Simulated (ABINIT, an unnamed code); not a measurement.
## AlCl3 (C2/m): changed settings of a GW run in ABINIT

A base run on AlCl3 (C2/m), then changed inputs.

Main program and level: ABINIT 10.8.3; PBEsol and many-body steps on it, plane waves.

## 1. The starting structure

Symmetry: C2/m, No. 12, monoclinic system. The conventional cell has a = 5.914 Å, b = 10.234 Å, c = 6.148 Å, α = 90.00°, β = 108.25°, γ = 90.00°. Nearest to Al lie 6 Cl at 2.31 Å. Nearest to Cl lie 2 Al at 2.31 Å. Cl has 2 Al at 2.31 Å nearest. Farther neighbours and most contacts between anions are not listed.

The cell and positions come from the Crystallography Open Database and are kept as given unless a step says otherwise.

## 2. Screening, 2×2×2 mesh, 239 bands, screening to 141.5 eV

This step: ABINIT 10.8.3; RPA screening on PBEsol, plane waves, norm-conserving pseudopotentials.

The RPA dielectric matrix is built and inverted for each q.

Contents of run.abi:

```
acell 3*1.0 Angstrom
rprim 
  2.957000000000 -5.117000000000 0.000000000000
  2.957000000000 5.117000000000 0.000000000000
  -1.925331082300 0.000000000000 5.838750227900
ntypat 2
znucl 13 17
natom 8
typat 1 1 2 2 2 2 2 2
xred 
  0.833800000000 0.166200000000 0.000000000000
  0.166200000000 0.833800000000 0.000000000000
  0.069510000000 0.426890000000 0.775200000000
  0.573110000000 0.930490000000 0.224800000000
  0.930490000000 0.573110000000 0.224800000000
  0.426890000000 0.069510000000 0.775200000000
  0.214700000000 0.214700000000 0.226300000000
  0.785300000000 0.785300000000 0.773700000000
pp_dirpath "pseudos"
pseudos "Al.upf, Cl.upf"
ecut 25
ngkpt 2 2 2
nshiftk 1
shiftk 0 0 0
kptopt 1
chksymbreak 0
istwfk *1
occopt 1
irdwfk 1
optdriver 3
nband 239
ecuteps 5.2
inclvkb 2
awtr 1
symchi 1
indata_prefix "in"
outdata_prefix "out"
tmpdata_prefix "tmp"
```

Started as:

```
OMP_NUM_THREADS=1 mpirun -n 4 abinit run.abi > log
```

The log of the run:

```text
.Version 10.8.3 of ABINIT. v10.8.2 released Aug 2026.

 Symmetries : space group C2/m (# 12); Bravais mC (1-face-center monocl.)
[... echo of the input left out ...]
== DATASET  1 ==================================================================
-   mpi_nproc: 4, omp_nthreads: 1 (-1 if OMP is not activated)

--- !DatasetInfo
iteration_state: {dtset: 1, }
dimensions: {natom: 8, nkpt: 6, mband: 239, nsppol: 1, nspinor: 1, nspden: 1, mpw: 7136, }
cutoff_energies: {ecut:  25.0, pawecutdg:  -1.0, }
electrons: {nelect:   4.80000000E+01, charge:   0.00000000E+00, occopt:   1.00000000E+00, tsmear:   1.00000000E-02, }

 SCREENING: Calculation of the susceptibility and dielectric matrices

 Based on a program developped by R.W. Godby, V. Olevano, G. Onida, and L. Reining.
 Incorporated in ABINIT by V. Olevano, G.-M. Rignanese, and M. Torrent.
.Using double precision arithmetic ; gwpc =  8

[... cell and pseudopotentials left out ...]
--------------------------------------------------------------------------------

 ==== K-mesh for the wavefunctions ====
 Number of points in the irreducible wedge :     6
[... list of points left out ...]
 Together with  4 symmetry operations and time-reversal symmetry
 yields     8 points in the full Brillouin Zone.

 ==== Q-mesh for the screening function ====
 Number of points in the irreducible wedge :     6
[... list of points left out ...]
 Together with  4 symmetry operations and time-reversal symmetry
 yields     8 points in the full Brillouin Zone.

 setmesh: FFT mesh size selected  =    32x   32x   40
          total number of points  =        40960

 vcoul_init : cutoff-mode = AUXILIARY_FUNCTION
 q-points for optical limit:   1
     1)      0.000010    0.000020    0.000030

- screening: taking advantage of time-reversal symmetry
- Maximum band index for partially occupied states nbvw = 24
- Remaining bands to be divided among processors   nbcw = 215
- Number of bands treated by each node ~53

 Number of electrons calculated from density =   48.0000; Expected =   48.0000
 average of density, n =  0.040256
 r_s =    1.8101
 omega_plasma =   19.3539 [eV]

 calculating chi0 at frequencies [eV] :
  1    0.000000E+00    0.000000E+00
  2    0.000000E+00    1.935395E+01

--------------------------------------------------------------------------------
  q-point number  1        q = ( 0.000000, 0.000000, 0.000000) [r.l.u.]
--------------------------------------------------------------------------------
[... chi0 elements left out ...]
 For q-point:  0.000010 0.000020 0.000030
  dielectric constant =   2.9119
  dielectric constant without local fields =   3.6664

  Average fulfillment of the sum rule on Im[epsilon] for q-point    1 :     72.30  [%]
[... wings left out ...]
  q-point number  2        q = ( 0.500000, 0.000000, 0.000000) [r.l.u.]
--------------------------------------------------------------------------------
[... chi0 elements left out ...]
  Average fulfillment of the sum rule on Im[epsilon] for q-point    2 :     75.32  [%]

 [... 4 further q-points ...]
```

It took 2.4 min on 4 MPI ranks of Arm Neoverse V1, shared host; peak memory 1.9 GiB; 9.4 min of CPU time.

This step gave:

```
ε∞ with local fields, on this mesh, along the program's q direction : 2.912
the same without local fields                                       : 3.666
plasma frequency                                                    : 19.35 eV
plane waves in the screening matrix                                 : 667
```

Local fields lower ε∞ by 21 %. On a Γ-centred mesh this coarse the value itself is usually too large, while a short band sum pulls it down.

## 3. Base

The self-energy is evaluated for the states that the input lists, and the levels follow from it, in one-shot runs by the linearised quasiparticle equation.

This step: G0W0 on PBEsol, plane waves, norm-conserving pseudopotentials.

run.abi, as its differences from that of step 2:

```diff
@@ -29,8 +29,19 @@
 irdwfk 1
-optdriver 3
+optdriver 4
 nband 239
+gwcalctyp 0
+ecutsigx 25
+symsigma 1
+nkptgw 3
+kptgw 
+  0.5000000000 0.5000000000 0.0000000000
+  0.5000000000 0.0000000000 0.5000000000
+  0.0000000000 0.0000000000 0.0000000000
+bdgw 
+  23 26
+  23 26
+  23 26
 ecuteps 5.2
-inclvkb 2
-awtr 1
-symchi 1
+irdscr 1
+ppmodel 1
 indata_prefix "in"
```

The log of the run:

```text
.Version 10.8.3 of ABINIT. v10.8.2 released Aug 2026.

 Symmetries : space group C2/m (# 12); Bravais mC (1-face-center monocl.)
[... echo of the input left out ...]
== DATASET  1 ==================================================================
-   mpi_nproc: 4, omp_nthreads: 1 (-1 if OMP is not activated)

--- !DatasetInfo
iteration_state: {dtset: 1, }
dimensions: {natom: 8, nkpt: 6, mband: 239, nsppol: 1, nspinor: 1, nspden: 1, mpw: 7136, }
cutoff_energies: {ecut:  25.0, pawecutdg:  -1.0, }
electrons: {nelect:   4.80000000E+01, charge:   0.00000000E+00, occopt:   1.00000000E+00, tsmear:   1.00000000E-02, }

 SIGMA: Calculation of the GW corrections

 Based on a program developped by R.W. Godby, V. Olevano, G. Onida, and L. Reining.
 Incorporated in ABINIT by V. Olevano, G.-M. Rignanese, and M. Torrent.
.Using double precision arithmetic ; gwpc =  8

[... cell and pseudopotentials left out ...]
--------------------------------------------------------------------------------

 ==== K-mesh for the wavefunctions ====
 Number of points in the irreducible wedge :     6
[... list of points left out ...]
 Together with  4 symmetry operations and time-reversal symmetry
 yields     8 points in the full Brillouin Zone.

 ==== Q-mesh for screening function ====
 Number of points in the irreducible wedge :     6
[... list of points left out ...]
 Together with  4 symmetry operations and time-reversal symmetry
 yields     8 points in the full Brillouin Zone.

 vcoul_init : cutoff-mode = AUXILIARY_FUNCTION
 q-points for optical limit:   1
     1)      0.000010    0.000020    0.000030
 setmesh: FFT mesh size selected  =    45x   45x   50
          total number of points  =       101250

 Number of electrons calculated from density =   48.0000; Expected =   48.0000
 average of density, n =  0.040256
 r_s =    1.8101
 omega_plasma =   19.3539 [eV]

 === KS Band Gaps ===
  >>>> For spin  1
   Minimum direct gap =   5.2294 [eV], located at k-point      :   0.5000  0.5000  0.0000
   Fundamental gap    =   5.1514 [eV], Top of valence bands at :   0.5000  0.5000  0.0000
                                       Bottom of conduction at :   0.5000  0.0000  0.5000
 SIGMA fundamental parameters:
 PLASMON POLE MODEL  1
 number of plane-waves for SigmaX                 7133
 number of plane-waves for SigmaC and W            667
 number of plane-waves for wavefunctions          7133
 number of bands                                   239
 number of independent spin polarizations            1
 number of spinorial components                      1
 number of k-points in IBZ                           6
 number of q-points in IBZ                           6
 number of symmetry operations                       4
 number of k-points in BZ                            8
 number of q-points in BZ                            8
 number of frequencies for dSigma/dE                 9
 frequency step for dSigma/dE [eV]                0.25
 number of omega for Sigma on real axis              0
 max omega for Sigma on real axis  [eV]           0.00
 zcut for avoiding poles [eV]                     0.10

 EPSILON^-1 parameters (SCR file):
 dimension of the eps^-1 matrix on file            667
 dimension of the eps^-1 matrix used               667
 number of plane-waves for wavefunctions          7133
 number of bands                                   239
 number of q-points in IBZ                           6
 number of frequencies                               2
 number of real frequencies                          1
 number of imag frequencies                          1

 matrix elements of self-energy operator (all in [eV])

 Perturbative Calculation

--- !SelfEnergy_ee
iteration_state: {dtset: 1, }
kpoint     : [   0.500,    0.500,    0.000, ]
spin       : 1
KS_gap     :    5.229
QP_gap     :    7.922
Delta_QP_KS:    2.693
data: !SigmaeeData |
     Band     E0 <VxcDFT>   SigX SigC(E0)      Z dSigC/dE  Sig(E)    E-E0       E
       23   0.539 -14.505 -18.603   2.381   0.806  -0.241 -15.889  -1.385  -0.846
       24   0.897 -14.768 -18.800   2.361   0.806  -0.240 -16.116  -1.348  -0.451
       25   6.126 -10.787  -6.132  -3.050   0.838  -0.193  -9.442   1.345   7.471
       26   6.995 -11.841  -6.774  -3.293   0.829  -0.206 -10.370   1.471   8.466

--- !SelfEnergy_ee
iteration_state: {dtset: 1, }
kpoint     : [   0.500,    0.000,    0.500, ]
spin       : 1
KS_gap     :    5.340
QP_gap     :    8.048
Delta_QP_KS:    2.708
data: !SigmaeeData |
     Band     E0 <VxcDFT>   SigX SigC(E0)      Z dSigC/dE  Sig(E)    E-E0       E
       23   0.539 -14.343 -18.529   2.435   0.805  -0.242 -15.753  -1.410  -0.870
       24   0.708 -14.606 -18.668   2.369   0.807  -0.240 -15.972  -1.366  -0.657
[...]
--- !SelfEnergy_ee
iteration_state: {dtset: 1, }
kpoint     : [   0.000,    0.000,    0.000, ]
spin       : 1
KS_gap     :    5.552
QP_gap     :    8.108
Delta_QP_KS:    2.556
data: !SigmaeeData |
     Band     E0 <VxcDFT>   SigX SigC(E0)      Z dSigC/dE  Sig(E)    E-E0       E
[...]
24   0.710 -14.700 -18.689   2.327   0.807  -0.240 -16.041  -1.340  -0.631
       25   6.262 -10.660  -5.908  -3.304   0.839  -0.191  -9.445   1.216   7.478
       26   6.389 -11.203  -6.350  -3.129   0.834  -0.199  -9.765   1.439   7.827

== END DATASET(S) ==============================================================
================================================================================

 -outvars: echo values of variables after computation  --------
           etotal      0.0000000000E+00
            nband         239
             nkpt           6
          spgroup          12
 [... the other variables as echoed above ...]

 Calculation completed.
```

Wall time 1.7 min (4 MPI ranks); peak memory 2.1 GiB; 6.8 min of CPU time.

Numbers from this step:

* G0W0 gap on the points computed: 7.842 eV
* starting gap on the mesh: 5.152 eV
* k of the valence top: 0.5, 0.5, 0
* k of the conduction bottom: 0.5, 0, 0.5
* Z at the valence top: 0.806
* Z at the conduction bottom: 0.839
* least direct G0W0 gap on the computed points: 7.922 eV

The gap on the mesh goes from 5.15 eV to 7.84 eV, a correction of +2.69 eV.

(Part 1 of 2 ends here.)

[Paths, hosts, dates, memory and timing lines, banners, echoed tables and standing remarks are left out of the program output.]

[Logs are printed without paths, hosts, clocks, repeated set-up lines and the standing remarks that a program may print on its own settings, such as how far it seeks lower states.]

[Runs of the session that timed out or met a known fault of the program may be left out.]

[Hosts, paths, dates, database ids (printed as entryN), source tags and the programs' standing remarks are cut or masked in the printed files.]

[G0W0 gaps are taken among the corrected bands and points alone; a level outside them can change the order at an edge.]

[Where the unnamed code stands beside ABINIT at settings called matched, ABINIT's density can come from a denser mesh and the files from another edition; pairs whose starting gaps differed by over 0.03 eV were left out, so agreement reads better than it is.]
